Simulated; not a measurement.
# From PBE to G0W0: As2S3 (layers cut from the bulk crystal), part 2 of 2

How far does one-shot GW move the PBE gap of As2S3 (layers cut from the bulk crystal)?

PBE, then G0W0 on it, plane waves, PAW. Known limits of the many-body steps: not at the basis limit; coarse mesh for a sheet; no spin-orbit coupling.

So far. Step 2 (The PBE band structure): The gap is indirect, with the least direct gap 0.24 eV higher. Step 3 (The quasiparticle correction): The gap on the mesh goes from 2.03 eV to 3.42 eV, a correction of +1.39 eV. Between the two edge states, bare exchange in place of the xc potential would open the gap by 6.35 eV, and correlation takes back 4.96 eV.

## 4. What spin-orbit coupling does to the gap

Spin-orbit coupling can split or shift the edges; a non-collinear run measures by how much.

This step: DFT, PBE with spin-orbit coupling, plane waves, PAW; PAW set soft_1.

input.yaml reads:

```yaml
crystal:
  lattice:
    - [11.3996510795, -0.0691306813, 0.0]
    - [0.0245400751, 4.2379591174, 0.0]
    - [0.0, 0.0, 28.5]
  atoms:
    - { symbol: S, position: [0.841108128, 0.4887021618, 0.4532245539] }
    - { symbol: S, position: [0.4079922108, 0.4887692093, 0.4531741895] }
    - { symbol: As, position: [0.9832958813, 0.1356161362, 0.4763488032] }
    - { symbol: As, position: [0.2657356558, 0.1356790648, 0.4763137362] }
    - { symbol: S, position: [0.624558124, 0.9506034279, 0.4891016343] }
    - { symbol: S, position: [0.124558124, 0.4506034279, 0.5108983657] }
    - { symbol: As, position: [0.7657356558, 0.6356790648, 0.5236862638] }
    - { symbol: As, position: [0.4832958813, 0.6356161362, 0.5236511968] }
    - { symbol: S, position: [0.9079922108, 0.9887692093, 0.5468258105] }
    - { symbol: S, position: [0.341108128, 0.9887021618, 0.5467754461] }
  periodic: [true, true, false]
kpoints:
  mp_grid: { grid: [2, 4, 1] }
  band_path:
    path:
      - [0.0, 0.0, 0.0]
      - [0.5, 0.0, 0.0]
      - [0.5, 0.5, 0.0]
      - [0.0, 0.5, 0.0]
      - [0.0, 0.25, 0.0]
    npoints: 1
hamiltonian:
  xc: pbe
  pseudopotentials: { kind: paw_fr, paw: { folder: soft_1 } }
scf:
  occupations: { method: fixed }
  n_extra_bands: 14
magnetization:
  noncollinear: true
  spin_orbit: true
output:
  eigenvalues: true
```

Run with:

```bash
> dft run input.yaml --threads 8 --pin off --max-ram 17510MiB --backend cpu --events-out ev --progress --plain --runs-dir out
```

Numbers of over 12 decimals in the logs are rounded to 6 here.

The program printed:

```text
[...]
non-collinear run that drives no moment, with spin-orbit: no starting moment large enough to seed its density (crystal.atoms[].spin), no starting occupations that ask for one, no magnetisation constraint and no magnetic field, so the semilocal B_xc is pinned to zero
Crystal: 10 atoms, lattice volume = 1376.919 Å³
Basis set: ecut = 420 eV, 26895 PW (Γ)
Bands: 110, of which v1, the nominal top of the filled ones, is band 96 counted from 1 (95 counted from 0)
Symmetry: 2 space group operations + 2 with time reversal
[...]
k-points: 6 of 8 (time reversal used)
Projection manifold: j_resolved (fully-relativistic pseudo-atomic orbitals)
[...]
SCF iter   1: F=—  HF=-24840.085315 eV  |F-HF|=—  |Δ(HF+E_count)|=         —  Δρ=1.66e-2  dr2=5.52e0  dr2_m=0.00e0 (ungated)  ethr=3.10e-3  |M|=0.00e0 ∫|m|=0.00e0 μB  |m|>n=0.0e0 m-floor=0.0e0 τ_xc=0.0e0  β_m=0.30  ⟨swp⟩=8.0  Hψ=3305  notcnv=0  defer=58
[...]
spin=Noncollinear: Resta preconditioning applied to the charge; magnetization (m_x, m_y, m_z) channels mix plain (no charge-response kernel on spin).
SCF iter   2: F=—  HF=-24838.884824 eV  |F-HF|=—  |Δ(HF+E_count)|=    1.20e0  Δρ=9.60e-3  dr2=9.96e-1  dr2_m=0.00e0 (ungated)  ethr=3.10e-3  |M|=0.00e0 ∫|m|=0.00e0 μB  |m|>n=0.0e0 m-floor=0.0e0 τ_xc=0.0e0  β_m=0.39  ⟨swp⟩=3.2  Hψ=1063  notcnv=0  defer=60
[...]
SCF iter  10: F=-24838.718713 eV  HF=-24838.718713 eV  |F-HF|=1.24e-9  |Δ(HF+E_count)|=   1.47e-8  Δρ=5.93e-7  dr2=3.64e-9  dr2_m=0.00e0 (ungated)  ethr=1.04e-10  |M|=0.00e0 ∫|m|=0.00e0 μB  |m|>n=0.0e0 m-floor=0.0e0 τ_xc=0.0e0  ⟨swp⟩=18.2  Hψ=3450  notcnv=0
SCF 1 converged in 10 iterations: F = -24838.718713 eV  dr2 = 3.64e-9
[...]
SCF converged after 10 iterations
Magnetization: |M| = 0.0000 μB,  M = (+0.0000, +0.0000, +0.0000) μB
Absolute magnetization: 0.0000 μB (∫|m|)
  site 0: m = (+0.0000, +0.0000, +0.0000) μB, |m| = 0.0000 μB  (R = 0.94 Å)
  site 1: m = (+0.0000, +0.0000, +0.0000) μB, |m| = 0.0000 μB  (R = 0.94 Å)
  site 2: m = (+0.0000, +0.0000, +0.0000) μB, |m| = 0.0000 μB  (R = 0.94 Å)
  site 3: m = (+0.0000, +0.0000, +0.0000) μB, |m| = 0.0000 μB  (R = 0.94 Å)
  site 4: m = (+0.0000, +0.0000, +0.0000) μB, |m| = 0.0000 μB  (R = 0.95 Å)
  site 5: m = (+0.0000, +0.0000, +0.0000) μB, |m| = 0.0000 μB  (R = 0.95 Å)
  site 6: m = (+0.0000, +0.0000, +0.0000) μB, |m| = 0.0000 μB  (R = 0.94 Å)
  site 7: m = (+0.0000, +0.0000, +0.0000) μB, |m| = 0.0000 μB  (R = 0.94 Å)
  site 8: m = (+0.0000, +0.0000, +0.0000) μB, |m| = 0.0000 μB  (R = 0.94 Å)
  site 9: m = (+0.0000, +0.0000, +0.0000) μB, |m| = 0.0000 μB  (R = 0.94 Å)
Free energy (F): -24838.718713 eV
[...]
Internal energy: -24838.718713 eV  (E = F + TS)
E sigma→0 (E₀):  -24838.718713 eV
Fermi energy:    -5.810077 eV
[...]
--- Band table (eV; the first three rows and the last of 6) ---
  k-point 0: bands = [... 92 lower, -6.1697, -6.1697, -6.0462, -6.0462, -3.7805, -3.7805, -3.3040, -3.3040, ... 10 higher]
  k-point 1: bands = [... 92 lower, -6.2469, -6.2464, -5.8101, -5.8101, -3.4587, -3.4586, -3.3286, -3.3286, ... 10 higher]
  k-point 2: bands = [... 92 lower, -6.2835, -6.2835, -6.2833, -6.2833, -2.8543, -2.8543, -2.8542, -2.8542, ... 10 higher]
  k-point 5: bands = [... 92 lower, -5.8805, -5.8805, -5.8595, -5.8595, -2.9188, -2.9188, -2.8459, -2.8459, ... 10 higher]
```

Run time: 73 s. Hardware: 8 threads of AMD EPYC 7B13 (Zen 3), shared host; peak memory 12 GiB; 9.2 min of CPU time.

Numbers from this step:

| Property | Result |
| --- | --- |
| gap | 2.030 eV |
| valence top at | k = (0.000, 0.250, 0.000) |
| conduction bottom at | Γ |
| least direct gap | 2.266 eV |
| cell height | 28.50 Å |
| thickness between outer atoms | 2.669 Å |
| ionisation potential (top face) | 5.810 eV |
| electron affinity (top face) | 3.780 eV |

The gap is that of PBE.

With spin-orbit coupling the PBE gap goes from 2.034 eV to 2.030 eV, a change of −0.004 eV, read at the same corners and edge points and on the mesh. Added to the G0W0 gap, 3.424 eV, it gives 3.419 eV.

## 5. Results

```
PBE gap                    : 2.03 eV, indirect
G0W0 gap on the mesh       : 3.42 eV, from k = (0.000, 0.250, 0.000) to k = Γ
with the spin-orbit change : 3.42 eV
GW settings                : 2×4×1 mesh, 1105 empty bands, screening to 50 eV, PAW set soft_1 files
known limits               : not at the basis limit; coarse mesh for a sheet
```

What this shows: The correction moves the gap on the mesh from 2.03 eV to 3.42 eV (+1.39 eV): the valence edge shifts by −0.50 eV and the conduction edge by +0.89 eV on the run's own scale; in a sheet such absolute shifts are far from their band limit. Z is 0.73 and 0.77 at the edges, as usual for well-defined quasiparticles. The GW step took 17 min, about 42 times the 24 s of the PBE step. The run is at finite bands, cutoff and mesh; with a second rung (511 bands and 28 eV gave 3.35 eV, 1153 bands and 50 eV 3.42 eV), a line in one over the bands estimates the limit at 3.48 eV on this mesh. The mesh in the plane is coarse for a sheet; gap and any exciton binding can still move on denser ones.

[Paths, hosts, dates, memory and timing lines, banners, echoed tables and standing remarks are left out of the program output.]

[Logs are printed without paths, hosts, clocks, repeated set-up lines and the standing remarks that a program may print on its own settings, such as how far it seeks lower states.]

[Runs of the session that timed out or met a known fault of the program may be left out.]

[Cells called generated may have been cut or substituted from an entry of the Crystallography Open Database or the Materials Project.]

[Hosts, paths, dates, database ids (printed as entryN), source tags and the programs' standing remarks are cut or masked in the printed files.]
